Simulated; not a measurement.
# Infrared response of hypothetical Ge₂BrO₂: optical mass, zero of ε₁, reflectivity and penetration depth

Ge₂BrO₂ is a hypothetical compound, built by putting Br for Cl and Ge for Pb in the I4/mmm structure of Pb₂ClO₂ and relaxing the cell. It has an odd number of electrons per cell, so without magnetic order its bands make it a metal. Anyone considering such a layer as an infrared mirror would ask how much light it absorbs, how thick it must be, and up to what photon energy ε₁ stays negative. The first working below contains an error in one step, which a check exposes and which is then put right.

## From band velocities to ε(ω)

The start is the Boltzmann equation with one constant relaxation time τ. The field F exp(−iωt) lies along x and is taken as uniform over an electron's free path. With band energy W(k), velocity v_x = (1/ħ)∂W/∂k_x and f = f₀ + f₁, the terms linear in F give

(−iω + 1/τ) f₁ = eF v_x ∂f₀/∂W

The current is −e times the sum of v_x f₁ over states, with 2/(2π)³ = 1/4π³ states per unit volume of k-space, spin included. At low temperature −∂f₀/∂W becomes δ(W − W_F), so

σ(ω) = ε₀ω_D²τ/(1 − iωτ)

ω_D² = (e²/4π³ε₀) ∫ v_x² δ(W − W_F) d³k, summed over bands

For free electrons, v_x² averages to v_F²/3 and the delta function leaves 4πk_F²/ħv_F. With n = k_F³/3π² this gives ω_D² = ne²/ε₀m₀, as it should. For any other metal the same form defines the optical mass:

ω_D² = ne²/(ε₀m_opt)

The interband transitions are now replaced by a real constant ε_b. Adding iσ/(ε₀ω) gives

ε(ω) = ε_b − ω_D²/(ω² + iω/τ)

With E = ħω and Γ = ħ/τ, the two parts are

ε₁ = ε_b − (ħω_D)²/(E² + Γ²)

ε₂ = (ħω_D)²Γ/[E(E² + Γ²)]

## Data

The computed inputs come from density-functional theory with the PBE functional. Starting structures of one or more of the runs came from the Crystallography Open Database.

| quantity | symbol | value | unit | origin |
| --- | --- | --- | --- | --- |
| volume of the cell | V | 80.59 | Å³ | from the cell |
| valence electrons in the cell: 1 Br × 7 + 2 Ge × 4 + 2 O × 6 (filled d shells not counted) | N | 27 | – | counted from the periodic table |
| origin of the cell | cell | relaxed in this work (semilocal DFT) | – | structure |
| k-point mesh of the sum over transitions (the ground-state density came from a 11×11×11 mesh) | k | 13×13×13 | – | setting of the run |
| intraband (Drude) plasma energy from the Fermi-surface average of the band velocities | ħω_D | 3.049 | eV | computed [1] |
| interband part of ε₁ at zero frequency (vacuum's 1 included) | ε_b | 19.94 | – | computed [1] |
| damping ħ/τ assumed in the calculation | Γ | 0.1 | eV | setting of the run |
| photon energy | E | 0.2 | eV | chosen condition |
| interband part of ε₁ at that energy | ε_b(E) | 17.19 | – | computed [1] |
| interband part of ε₁ at the computed zero of ε₁ | ε_b(E_0) | 2.814 | – | computed [1] |
| smearing of the occupations | σ_occ | 0.1 | eV | setting of the run |
| interband part of ε₂ at the chosen energy | ε_2^ib | 5.4 | – | computed [1] |

[1] Computed: unnamed code, DFT, PBE, plane-wave PAW, default files, scalar-relativistic, independent-particle optical response without local fields.

Constants: ħ^2/2m_0 = 3.81 eV Å²; e^2/4πε_0 = 14.4 eV Å; ħ = 6.5821×10⁻¹⁶ eV s; hc = 1239.8 eV nm.

## Mass, relaxation time and plasma edge

The valence-electron density is

n = N/V = 27/80.59 Å³ = 0.3350 Å⁻³

Free electrons of this density would have the plasma energy

(ħω_p)² = 8πn (e²/4πε₀)(ħ²/2m₀)

ħω_p = √(8π × 0.3350 Å⁻³ × 14.4 eV Å × 3.81 eV Å²) = 21.49 eV

The optical mass follows from the ratio of the two plasma energies:

m_opt/m₀ = (ω_p/ω_D)² = (21.49/3.049)² = 49.7

The assumed damping corresponds to

τ = ħ/Γ = 6.5821×10⁻¹⁶ eV s/0.1 eV = 6.58 fs

The zero of ε₁ marks the free oscillation of the conduction electrons. Their plasma energy is ħω_D, so

E_s = ħω_D = 3.05 eV

## The check

At a zero of ε₁ the formula for ε₁ must return zero. At E = ħω_D the Drude term is very nearly 1, because Γ² is negligible beside E². What remains is

ε₁ ≈ ε_b − 1 = 19.94 − 1 ≈ 19

The energy is therefore wrong. ħω_D would be the oscillation energy if the conduction electrons moved in vacuum. Here the other electrons polarise as well, and this weakens the restoring field by the factor ε_b. Setting ε₁ = 0 gives the condition that should have been used:

E_s² = (ħω_D)²/ε_b − Γ²

E_s = √(3.049²/19.94 − 0.1²) eV = √(0.4662 − 0.0100) eV = 0.675 eV

The optical mass and τ do not depend on this step and stand.

## Reflection and penetration at 0.2 eV

The light travels along the tetragonal axis, with its field in the xy plane. The two parts of ε are

ε₁ = 19.94 − 3.049²/(0.2² + 0.1²) = −166.0

ε₂ = 3.049² × 0.1/[0.2 × (0.2² + 0.1²)] = 92.96

From here on n is the refractive index. Squaring n + iκ = √ε gives n² − κ² = ε₁, 2nκ = ε₂ and n² + κ² = |ε|, hence

|ε| = √(166.0² + 92.96²) = 190.26

κ = √[(|ε| − ε₁)/2] = √[(190.26 + 166.0)/2] = 13.35

n = ε₂/2κ = 92.96/(2 × 13.35) = 3.482

Continuity of the tangential fields at the surface gives 1 + r = t and 1 − r = (n + iκ)t. Eliminating t and taking R = |r|² yields

R = [(n − 1)² + κ²]/[(n + 1)² + κ²]

1 − R = 4n/[(n + 1)² + κ²] = 4 × 3.482/(4.482² + 13.35²) = 0.0702

Inside the metal the field varies as exp[2πi(n + iκ)z/λ], so the intensity falls as exp(−4πκz/λ) and reaches 1/e at

δ = λ/4πκ = (1239.8 eV nm/0.2 eV)/(4π × 13.35) = 37.0 nm

| step | symbol | value | unit |
| --- | --- | --- | --- |
| valence-electron density | n | 0.3350 | 1/Å³ |
| free-electron plasma energy | ħω_p | 21.49 | eV |
| optical mass for the counted electrons | m_opt | 49.7 | m₀ |
| relaxation time | τ | 6.58 | fs |
| screened plasma energy | E_s | 0.675 | eV |
| real part of ε | ε_1 | −166.0 | – |
| imaginary part of ε | ε_2 | 92.96 | – |
| modulus of ε | ∣ε∣ | 190.26 | – |
| extinction coefficient | κ | 13.35 | – |
| refractive index | n | 3.482 | – |
| absorbed share 1 − R | 1 - R | 0.0702 | – |
| depth at which the intensity falls to 1/e | δ | 37.0 | nm |

## Against the full dielectric function

The reference is a fuller calculation, not a measurement. It keeps the frequency dependence of the interband part but shares ħω_D and Γ with the estimate, so it tests only the constant background.

| quantity | this estimate | held against | unit | estimate less reference |
| --- | --- | --- | --- | --- |
| first zero of ε₁, against the full computed dielectric function (frequency-dependent interband part) | 0.675 | 1.81 (a) | eV | −1.14 (−63 %) |
| ε₁ at the chosen energy | −166.0 | −168.7 (a) | – | +2.7 (+1.6 %) |
| absorbed share, against Fresnel's formula on the full ε | 0.0702 | 0.0716 (a) | – | −0.0014 (−2.0 %) |
| penetration depth, from the full ε | 37.0 | 36.6 (a) | nm | +0.40 (+1.1 %) |

(a) Full calculation, as in [1].

The zero of ε₁ is missed by 1.14 eV, on the low side. The cause is shown by the data: the interband part falls from 19.94 at zero frequency to 2.814 at the computed zero, a factor of about 7. Since E_s varies nearly as 1/√ε_b, this raises it by a factor of about 2.7, which accounts for the whole miss, as it must when both sides share ħω_D and Γ.

The interband part has already dropped to 17.19 at 0.2 eV. Interband absorption above the photon energy would make it rise, so the computed spectrum must hold some interband strength below 0.2 eV. The calculation broadens the transitions, which can carry part of this absorption below its true onset. A static background is then a poor guide to the zero.

At 0.2 eV the Drude term outweighs the background, and the close agreement there follows largely from the shared inputs. The interband ε₂ of 5.4 adds about 6 % to the loss term, but κ grows too and offsets part of the effect on 1 − R.

## What the numbers are worth

Within this level of theory, ε₁ first reaches zero at 1.81 eV; the constant-background value should not be used. At 0.2 eV the reflectivity is about 0.93, and a film a few times 37 nm thick is practically opaque.

The reflectivity rests on the assumed damping. For Γ ≪ E, and with the Drude term dominant, κ ≈ ħω_D/E and n ≈ ħω_DΓ/2E², so

1 − R ≈ 4n/κ² ≈ 2Γ/ħω_D

Doubling Γ thus roughly doubles the absorbed share. In the same limit δ varies as 1/ω_D. For a given Fermi surface ω_D² is proportional to the band velocity, because the delta function contributes a factor 1/v to the integral over v_x². An error of a tenth in the PBE band velocities would therefore shift the depth by only about a twentieth. Even at a rough 10⁶ m/s an electron travels only about 7 nm in τ, well short of δ, so the uniform-field assumption is sound for this damping.

The optical mass of 49.7 m₀ is not the mass of a carrier. It spreads the response over all 27 electrons, most of them in full or narrow bands. Ionic counting (Ge²⁺, O²⁻, Br⁻) leaves one hole per cell; if that hole alone carried the response, its mass would be about 2 m₀, because m_opt is proportional to the density assigned.

The direct-current conductivity follows from the same law at zero frequency and is proportional to ω_D²τ, whereas the absorbed share varies roughly as 1/(ω_Dτ). Measuring both on one sample, should the compound be made, would separate the two inputs and test the computed band velocities and the assumed damping independently, provided the scattering time is the same at both frequencies.

Measured cost of this study's runs, whether or not they are used above (PBE, Ge2BrO2, 5 atoms, cutoff 420 eV), all on 2 threads of Intel Xeon Platinum 8488C (Sapphire Rapids), shared host:

| run | k-mesh | dense mesh | wall time |
| --- | --- | --- | --- |
| cell relaxation | 9×9×9 | – | 43 s |
| SCF and optical response | 11×11×11 | 13×13×13 | 4.7 min |
